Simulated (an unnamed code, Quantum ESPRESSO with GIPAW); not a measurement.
# Zn(OH)2: working out the 17O quadrupolar coupling

A plane-wave PAW calculation (PBEsol, the unnamed code) gives this electric field gradient, in 10²¹ V/m² and Cartesian axes, at one O site of Zn(OH)2 (atom 2; hydroxyl; 4 neighbours; site symmetry 3m):

```
     -5.3141        0.0000        0.0000
      0.0000       -5.3141        0.0000
      0.0000        0.0000       10.6281
```

17O has spin 5/2, Q = -0.02558 barn and |γ|/2π = 5.7742 MHz/T. The cell is the P-3m1 form of a database entry, atoms relaxed, static and at 0 K. 

**Task.** Find C_Q, η_Q and ν_Q, and the shift and width of the central transition under fast MAS at 9.4 T and 11.7 T.

1. The tensor is symmetric and traceless. Its eigenvalues, ordered by size, are V_xx = -5.3141, V_yy = -5.3141 and V_zz = 10.6281.

2. η_Q = (V_xx − V_yy)/V_zz = 0.000.

3. C_Q = eQV_zz/h. One unit of 10²¹ V/m² with one barn gives 24.18 MHz, so C_Q = 24.18 × −0.02558 × 10.6281 = -6.574 MHz. A spectrum shows its size, not its sign.

4. ν_Q = 3C_Q/[2I(2I−1)] = 0.986 MHz in size, and P_Q = |C_Q|√(1 + η²/3) = 6.574 MHz.

5. The resonances lie at ν0 = 54.28 and 67.56 MHz, so ν_Q/ν0 is 0.018 at most and second order holds. The centre of gravity moves by δ_Q = −(3/40)(P_Q/ν0)² F × 10⁶ ppm, with F = [I(I+1) − 3/4]/[I²(2I−1)²] = 0.08: -88.0 ppm at 9.4 T and -56.8 ppm at 11.7 T.

6. Summing the second-order term over orientations gives a full width of 189 ppm (10 kHz) and 122 ppm (8.2 kHz). In ppm both fall as 1/B²: (9.4/11.7)² = 0.645. The spinning rate must pass the static width for this shape to show cleanly.

Run time: 1.5 s on 4 threads of Intel Xeon Platinum 8259CL at 2.50GHz (Skylake/Cascade Lake), shared host (unnamed code, SCF and fields at the nuclei, PBEsol, ZnH2O2, 5 atoms, k-mesh 10×10×6, cutoff 420 eV).

[Banner, clock, file and message-heading lines were taken out of the pw.x and gipaw.x logs.]

[Logs are printed without paths, hosts, clocks, repeated set-up lines and the standing remarks that a program may print on its own settings, such as how far it seeks lower states.]

[Hosts, paths, dates, database ids (printed as entryN), source tags and the programs' standing remarks are cut or masked in the printed files.]

[This study's Quantum ESPRESSO runs used a patched development version (8.0dev).]
